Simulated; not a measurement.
**SrAl2S4 (Cccm):Al_i (6-fold void), thermodynamic levels from a 56-atom cell**

Charge states of Al_i (6-fold void) in SrAl2S4 (Cccm), set against the band edges. Model: a cell of 56 host atoms with 1 Al put in.

Main program and level: unnamed code; place-levels on PBEsol runs: charge-transition levels and formation energies with image-charge correction and potential alignment at the atomic sites.

## (1) Set-up

The cell holds 57 atoms: 8 Sr, 17 Al and 32 S. Its edges and angles: a = 14.695 Å, b = 11.978 Å, c = 11.937 Å, α = 75.8°, β = 52.2°, γ = 52.0°. It derives from SrAl2S4 (space group Cccm). Nearest the centre at fractional (0.356, 0.370, 0.130): Al57 at 0.00 Å, S49 at 2.93 Å, S33 at 2.94 Å, Sr5 at 2.97 Å, Sr8 at 2.97 Å, S37 at 3.02 Å, S54 at 3.07 Å, S51 at 3.18 Å.

The host's dielectric constants go in as inputs: (5.15, 4.65, 4.64) for the electrons alone, (9.32, 8.46, 7.92) with the ions, from a response run on this crystal (DFPT, PBEsol) at that run's own cell.

The cell's shortest repeat is 11.8 Å.

## (2) The runs of each charge state

Levels follow from differences of total energies between charge states, each relaxed by itself.

Each atom starts 0.05 Å or so off its site in a random direction. Forces are taken at one point at (¼, ¼, ¼). The cell holds 1 electron fewer than the neutral one, with a uniform background that keeps it neutral on the whole.

The sampling was tested on the host first: at the k-points planned (1x1x1 shifted 0.25 0.25 0.25) its energy lies 0.001 eV an atom from the dense-mesh value, under the bound of 0.02 eV set for this test; that bounds the host's error, not the defect's.

One of the inputs; charge, spin and start change from state to state.

Input file qp1.relax/input.yaml:

```yaml
crystal:
  lattice:
    - [0.0, 10.36681709, 10.41477452]
    - [5.91708563, 0.0, 10.41477452]
    - [5.91708563, 10.36681709, 0.0]
  atoms:
    - { symbol: Sr, position: [0.375, 0.875, 0.125] }
    - { symbol: Sr, position: [0.375, 0.875, 0.625] }
    - { symbol: Sr, position: [0.875, 0.375, 0.125] }
    - { symbol: Sr, position: [0.875, 0.375, 0.625] }
    - { symbol: Sr, position: [0.125, 0.625, 0.375] }
    - { symbol: Sr, position: [0.125, 0.625, 0.875] }
    - { symbol: Sr, position: [0.625, 0.125, 0.375] }
    - { symbol: Sr, position: [0.625, 0.125, 0.875] }
    - { symbol: Al, position: [0.11860939, 0.88139061, 0.11981368] }
    - { symbol: Al, position: [0.11860939, 0.88139061, 0.61981368] }
    - { symbol: Al, position: [0.61860939, 0.38139061, 0.11981368] }
    - { symbol: Al, position: [0.61860939, 0.38139061, 0.61981368] }
    - { symbol: Al, position: [0.38139061, 0.61860939, 0.38018632] }
    - { symbol: Al, position: [0.38139061, 0.61860939, 0.88018632] }
    - { symbol: Al, position: [0.88139061, 0.11860939, 0.38018632] }
    - { symbol: Al, position: [0.88139061, 0.11860939, 0.88018632] }
    - { symbol: Al, position: [0.36981368, 0.13018632, 0.36860939] }
    - { symbol: Al, position: [0.36981368, 0.13018632, 0.86860939] }
    - { symbol: Al, position: [0.86981368, 0.63018632, 0.36860939] }
    - { symbol: Al, position: [0.86981368, 0.63018632, 0.86860939] }
    - { symbol: Al, position: [0.13018632, 0.36981368, 0.13139061] }
    - { symbol: Al, position: [0.13018632, 0.36981368, 0.63139061] }
    - { symbol: Al, position: [0.63018632, 0.86981368, 0.13139061] }
    - { symbol: Al, position: [0.63018632, 0.86981368, 0.63139061] }
    - { symbol: S, position: [0.32363615, 0.67636385, 0.09106717] }
    - { symbol: S, position: [0.32363615, 0.67636385, 0.59106717] }
    - { symbol: S, position: [0.82363615, 0.17636385, 0.09106717] }
    - { symbol: S, position: [0.82363615, 0.17636385, 0.59106717] }
    - { symbol: S, position: [0.17636385, 0.82363615, 0.40893283] }
    - { symbol: S, position: [0.17636385, 0.82363615, 0.90893283] }
    - { symbol: S, position: [0.67636385, 0.32363615, 0.40893283] }
    - { symbol: S, position: [0.67636385, 0.32363615, 0.90893283] }
    - { symbol: S, position: [0.34106717, 0.15893283, 0.07363615] }
    - { symbol: S, position: [0.34106717, 0.15893283, 0.57363615] }
    - { symbol: S, position: [0.84106717, 0.65893283, 0.07363615] }
    - { symbol: S, position: [0.84106717, 0.65893283, 0.57363615] }
    - { symbol: S, position: [0.15893283, 0.34106717, 0.42636385] }
    - { symbol: S, position: [0.15893283, 0.34106717, 0.92636385] }
    - { symbol: S, position: [0.65893283, 0.84106717, 0.42636385] }
    - { symbol: S, position: [0.65893283, 0.84106717, 0.92636385] }
    - { symbol: S, position: [0.41743096, 0.91743096, 0.33256904] }
    - { symbol: S, position: [0.41743096, 0.91743096, 0.83256904] }
    - { symbol: S, position: [0.91743096, 0.41743096, 0.33256904] }
    - { symbol: S, position: [0.91743096, 0.41743096, 0.83256904] }
    - { symbol: S, position: [0.08256904, 0.08256904, 0.16743096] }
    - { symbol: S, position: [0.08256904, 0.08256904, 0.66743096] }
    - { symbol: S, position: [0.58256904, 0.58256904, 0.16743096] }
    - { symbol: S, position: [0.58256904, 0.58256904, 0.66743096] }
    - { symbol: S, position: [0.08256904, 0.58256904, 0.16743096] }
    - { symbol: S, position: [0.08256904, 0.58256904, 0.66743096] }
    - { symbol: S, position: [0.58256904, 0.08256904, 0.16743096] }
    - { symbol: S, position: [0.58256904, 0.08256904, 0.66743096] }
    - { symbol: S, position: [0.41743096, 0.41743096, 0.33256904] }
    - { symbol: S, position: [0.41743096, 0.41743096, 0.83256904] }
    - { symbol: S, position: [0.91743096, 0.91743096, 0.33256904] }
    - { symbol: S, position: [0.91743096, 0.91743096, 0.83256904] }
  supercell: [1, 1, 1]
  defects:
    - { interstitial: { symbol: Al, position: [0.356364, 0.370336, 0.129664] } }
total_charge: 1
basis:
  ecutwfc: 420
  xc_grid: 2
hamiltonian:
  xc: pbesol
kpoints:
  mp_grid: { grid: [1, 1, 1], shift: [0.25, 0.25, 0.25] }
scf:
  occupations: { method: fixed }
  max_iter: 60
output:
  forces: true
  charged_corrections: { epsilon: [5.15, 4.65, 4.64], static_epsilon: [9.32, 8.46, 7.92] }
relax:
  f_tol: 0.02
  max_steps: 80
  random_displacement: { amplitude: 0.05, seed: 1317 }
checkpoint:
  write: "../qp1.relax.run"
  compress: false
  write_wavefunctions: true
  write_every: 100000
```

Launch:

```console
$ dft run input.yaml --threads 4 --pin off --max-ram 7536MiB --backend cpu --events-out ev --progress --plain --runs-dir out
```

Defect states can disperse in a cell of this size, so the energy is taken again at a 2×2×2 shifted mesh, on the relaxed structure.

The run of this state that the levels use, under PBEsol:

Input file qp1.point/input.yaml:

```yaml
crystal:
  checkpoint: "../qp1.relax.run"
  host: checkpoint
total_charge: 1
basis:
  ecutwfc: 420
  xc_grid: 2
hamiltonian:
  xc: pbesol
kpoints:
  mp_grid: { grid: [2, 2, 2], shift: [0.5, 0.5, 0.5] }
scf:
  occupations: { method: fermi_dirac, width: 0.01 }
  max_iter: 60
output:
  forces: true
  eigenvalues: true
  charged_corrections:
    epsilon: [5.15, 4.65, 4.64]
    static_epsilon: [9.32, 8.46, 7.92]
    defect_position: [0.356364, 0.370336, 0.129664]
  eigenstates: { localisation: true }
  populations: true
  band_densities: [{ bands: [v1, v1] }, { bands: [c1, c1] }]
  write_density: true
  write_potential: true
  volumetric_format: npy
  elf: true
checkpoint:
  read: "../qp1.relax.run"
  write: "../qp1.point.run"
  compress: false
  write_wavefunctions: false
  write_every: 100000
```

Relaxations under PBEsol at one point at (¼, ¼, ¼); times on 4 threads of Arm Neoverse V1, shared host:

```
charge  moment (μB)  occupations    outcome  steps  largest displacement against the far atoms (Å)     time
     0            1        fixed  converged      6                                            0.29  2.4 min
    +1            0        fixed  converged      6                                            0.26     69 s
    +2            1        fixed  converged     14                                            0.81  5.4 min
    +3            0        fixed  converged     12                                            1.30  2.1 min
```

Single points under PBEsol at a 2×2×2 shifted mesh; times on 4 threads of Arm Neoverse V1, shared host:

```
charge  moment (μB)  occupations    outcome     time
     0            1  fermi-dirac  converged    3 min
    +1            0  fermi-dirac  converged     88 s
    +2            1  fermi-dirac  converged  2.9 min
    +3            0  fermi-dirac  converged     83 s
```

Distances (Å) from Al57 to the nearest atoms after relaxation with PBEsol:

```
charge  moment (μB)      1.      2.      3.       4.       5.       6.
     0            1  S 3.12  S 3.12  S 3.13  Sr 3.13  Sr 3.13   S 3.14
    +1            0  S 2.71  S 2.77  S 2.88   S 3.00  Sr 3.25  Sr 3.25
    +2            1  S 2.39  S 2.39  S 2.64   S 2.73  Al 3.12  Al 3.16
    +3            0  S 2.27  S 2.27  S 2.39   S 2.39  Al 2.97  Al 2.97
```

## (3) place-levels, PBEsol

A charged cell interacts with its images and the background, and its potential has another zero than the host's. place-levels removes the first by a point-charge model, screened by the static dielectric constant since the ions have relaxed around the charge, and the second by comparing potentials at atoms far from the defect.

The host is a run of the defect-free crystal in the same cutoffs, grids and k-points, so that basis and sampling errors cancel in part in the differences. Its band edges come from a run of the primitive cell that searches the zone for them. The host is run in a cell of 28 atoms on a matching mesh. Chemical potentials are energies per atom of Al (fcc), run with the same functional and cutoff.

Input file levels.point.yaml:

```yaml
host:
  run: host.point.run
  levels_from: { run: edges.point.run }
states: [q0_M1.point.run, qp1.point.run, qp2_M1.point.run, qp3.point.run]
geometry_from:
  q0_M1.point.run: q0_M1.relax.run
  qp1.point.run: qp1.relax.run
  qp2_M1.point.run: qp2_M1.relax.run
  qp3.point.run: qp3.relax.run
  host.point.run: host.relax.run
chemical_potentials:
  Al:
    energy: -524.553864
    dataset: <sha256 of the dataset>
epsilon: [5.15, 4.65, 4.64]
static_epsilon: [9.32, 8.46, 7.92]
vertical:
  - { from: qp1.point.run, to: qp1.point_neutral.run }
  - { from: qp2_M1.point.run, to: qp2_M1.point_neutral.run }
  - { from: qp3.point.run, to: qp3.point_neutral.run }
```

Launch:

```console
$ dft place-levels levels.point.yaml -- --threads 4 --pin off --max-ram 7536MiB
```

Numbers of over 12 decimals in the logs are rounded to 6 here.

Log:

```text
[... repeated set-up lines and file paths are left out, and long positions are rounded to six places ...]
(+3/+2) 0.493 eV above the valence edge, 3.307 eV under the conduction edge
(+2/+1) 0.757 eV above the valence edge, 3.043 eV under the conduction edge
(+1/0) 3.002 eV above the valence edge, 0.798 eV under the conduction edge
formation energy of charge +3: -1.426 eV with the Fermi level at the valence edge
formation energy of charge +2: -0.934 eV with the Fermi level at the valence edge
formation energy of charge +1: -0.176 eV with the Fermi level at the valence edge
formation energy of charge 0: +2.826 eV with the Fermi level at the valence edge
vertical +1 to 0: no energy, since no alignment is typed
  the change from vertical[0].from (qp1.point.run) to vertical[0].to (qp1.point_neutral.run): by its spins about the atoms it stands at 0.330 0.382 0.116, with an rms radius of about 3.7 Å (2.1 2.1 2.2 Å across the planes of the cell's vectors); [...]
vertical +2 to 0: no energy, since no alignment is typed
  the change from vertical[1].from (qp2_M1.point.run) to vertical[1].to (qp2_M1.point_neutral.run): by its potential at epsilon [5.15, 4.65, 4.64] it stands at 0.315 0.325 0.170, with an rms radius of about 3.6 Å (2.0 2.0 2.2 Å across the planes of the cell's [...]
vertical +3 to 0: no energy, since no alignment is typed
  the change from vertical[2].from (qp3.point.run) to vertical[2].to (qp3.point_neutral.run): by its potential at epsilon [5.15, 4.65, 4.64] it stands at 0.323 0.324 0.191, with an rms radius of about 3.6 Å (2.2 2.2 1.8 Å across the planes of the cell's [...]
  edges by pbesol of host.levels_from (edges.point.run), its mesh sampled to repeats of 31.24 Å (the valence edge +0.086 eV and the conduction edge -0.172 eV from those of the host's own run), gap 3.800 eV; the host is sampled to repeats of 23.87 Å
  the defect's cells are sampled to repeats of 23.87 Å, like sampling
  charge +3: -65269.0781 eV with its correction of +2.166 eV, at epsilon [9.32, 8.46, 7.92], aligned at sites: +0.0523 eV, mean over 14 atomic sites at or beyond 5.92 Å from the defect at [0.3564, 0.3703, 0.1297], with +0.000000 for the charge's moments and [...]
  charge +2: -65264.1433 eV with its correction of +1.056 eV, at epsilon [9.32, 8.46, 7.92], aligned at sites: +0.0815 eV, mean over 14 atomic sites at or beyond 5.92 Å from the defect at [0.3564, 0.3703, 0.1297], with +0.000000 for the charge's moments and [...]
  charge +1: -65258.9442 eV with its correction of +0.340 eV, at epsilon [9.32, 8.46, 7.92], aligned at sites: +0.1165 eV, mean over 14 atomic sites at or beyond 5.92 Å from the defect at [0.3564, 0.3703, 0.1297], with -0.004242 for the charge's moments and [...]
  charge 0: +0.000 eV for its dipole among its images, +0.001 omitted
  of states[3] (qp3.point.run): it parts from the run at its places by a charge that spreads by about 2.2 Å along one vector (1.6 Å or more is wide), by its potential at epsilon [5.15, 4.65, 4.64], taken for that of held ions (one typed too small widens it), [...]
  of states[2] (qp2_M1.point.run): it parts from the run at its places by a charge that spreads by about 2.2 Å along one vector (1.6 Å or more is wide), by its potential at epsilon [5.15, 4.65, 4.64], taken for that of held ions (one typed too small widens [...]
  of states[1] (qp1.point.run): it parts from the run at its places by a charge that spreads by about 2.2 Å along one vector (1.6 Å or more is wide), by the spins about the atoms, where the cell does not tell a trapped carrier from a band state. [...]
  of states[0] (q0_M1.point.run): its displacements don't fall off away from the defect: farther atoms stand 0.03 Å off the host's places. [...]
  of vertical[0].from (qp1.point.run): its displacements don't fall off away from the defect: farther atoms stand 0.041 Å off the host's places. [...]
  of vertical[0].to (qp1.point_neutral.run): its displacements don't fall off away from the defect: farther atoms stand 0.041 Å off the host's places. [...]
  of vertical[1].from (qp2_M1.point.run): its displacements don't fall off away from the defect: farther atoms stand 0.067 Å off the host's places. [...]
  of vertical[1].to (qp2_M1.point_neutral.run): its displacements don't fall off away from the defect: farther atoms stand 0.067 Å off the host's places. [...]
  of vertical[2].from (qp3.point.run): its displacements don't fall off away from the defect: farther atoms stand 0.082 Å off the host's places. [...]
  of vertical[2].to (qp3.point_neutral.run): its displacements don't fall off away from the defect: farther atoms stand 0.082 Å off the host's places. [...]
```

Elapsed: 0.48 s, on 4 threads of Arm Neoverse V1, shared host.

Under PBEsol the gap is 3.80 eV, (+3/+2) 0.49, (+2/+1) 0.76, (+1/0) 3.00 eV.

Levels between the charges placed, in eV above the valence top:

```
        gap (eV)  (+3/+2)  (+2/+1)  (+1/0)
PBEsol      3.80     0.49     0.76    3.00
```

Corrections by state:

```
charge  moment (μB)  image terms and alignment (eV)  band filling (eV)                               ε used  over the lowest of its charge, as the program ranks them, band filling apart (eV)
    +3          0.0                           2.166                  -  principal values (7.92, 8.46, 9.32)                                                                              0.000
    +2          1.0                           1.056                  -  principal values (7.92, 8.46, 9.32)                                                                              0.000
    +1          0.0                           0.340                  -  principal values (7.92, 8.46, 9.32)                                                                              0.000
     0          1.0                           0.000                  -                                    -                                                                              0.000
```

The charged structures listed were also run neutral, and place-levels reads from each pair, by the potential or the spins, how wide the charge is by which they differ; that can be the carrier of either run.

```
charge  rms radius (Å)  spread where it is widest against the cell (Å)  wide from (Å)  reading
    +3             3.6                                            2.19           1.60     wide
    +2             3.6                                            2.16           1.60     wide
    +1             3.7                                            2.18           1.60     wide
```

The neutral runs of these pairs need not share the spin of the lowest neutral state, and very wide values only mean spread over the cell.

From the program's caveats on the states, each cut to its opening words:

- charge +3, +2 (1 μB): it parts from the run at its places by a charge that spreads by about 2.2 Å along one vector (1.6 Å or more is wide), by its potential at epsilon [5.15, 4.65, [...]
- charge +3: its alignment with the host at atomic sites is doubtful: the mean over the far sites moves by -0.1166 eV from their farther parts to their nearer, more than [...]
- charge +3: its displacements don't fall off away from the defect: farther atoms stand 0.082 Å off the host's places
- charge +2 (1 μB): its alignment with the host at atomic sites is doubtful: the mean over the far sites moves by -0.0874 eV from their farther parts to their nearer, more than [...]
- charge +2 (1 μB): its displacements don't fall off away from the defect: farther atoms stand 0.067 Å off the host's places
- charge +1: it parts from the run at its places by a charge that spreads by about 2.2 Å along one vector (1.6 Å or more is wide), by the spins about the atoms, where the [...]
- charge +1: its displacements don't fall off away from the defect: farther atoms stand 0.041 Å off the host's places
- charge 0 (1 μB): its displacements don't fall off away from the defect: farther atoms stand 0.03 Å off the host's places

Chemical potentials of the elements' reference phases, run alike. Formation energy by charge state (elemental references; gap 3.80 eV):

```
charge  at valence top (eV)  at conduction bottom (eV)  correction included (eV)
    +3                -1.43                       9.97                      2.17
    +2                -0.93                       6.67                      1.06
    +1                -0.18                       3.62                      0.34
     0                 2.83                       2.83                      0.00
```

| Fermi level (eV) | lowest formation energy (eV) |
| --- | --- |
| 0.00 | -1.43 |
| 0.35 | -0.39 |
| 0.69 | 0.45 |
| 1.04 | 0.86 |
| 1.38 | 1.20 |
| 1.73 | 1.55 |
| 2.07 | 1.90 |
| 2.42 | 2.24 |
| 2.76 | 2.59 |
| 3.11 | 2.83 |
| 3.45 | 2.83 |
| 3.80 | 2.83 |

[end of part 1 of 2]

[Logs are printed without paths, hosts, clocks, repeated set-up lines and the standing remarks that a program may print on its own settings, such as how far it seeks lower states.]

[Hosts, paths, dates, database ids (printed as entryN), source tags and the programs' standing remarks are cut or masked in the printed files.]

[Where a table of states has a column of steps, it counts the stored structures, which are thinned; the runs took as many ionic steps or more.]

[A defect's name tells the site on which it was built; relaxed atoms can leave that site.]

[For some hosts the program warned that the k-mesh of the response run may be too coarse for force constants and the static dielectric constant; such warnings are not shown here.]
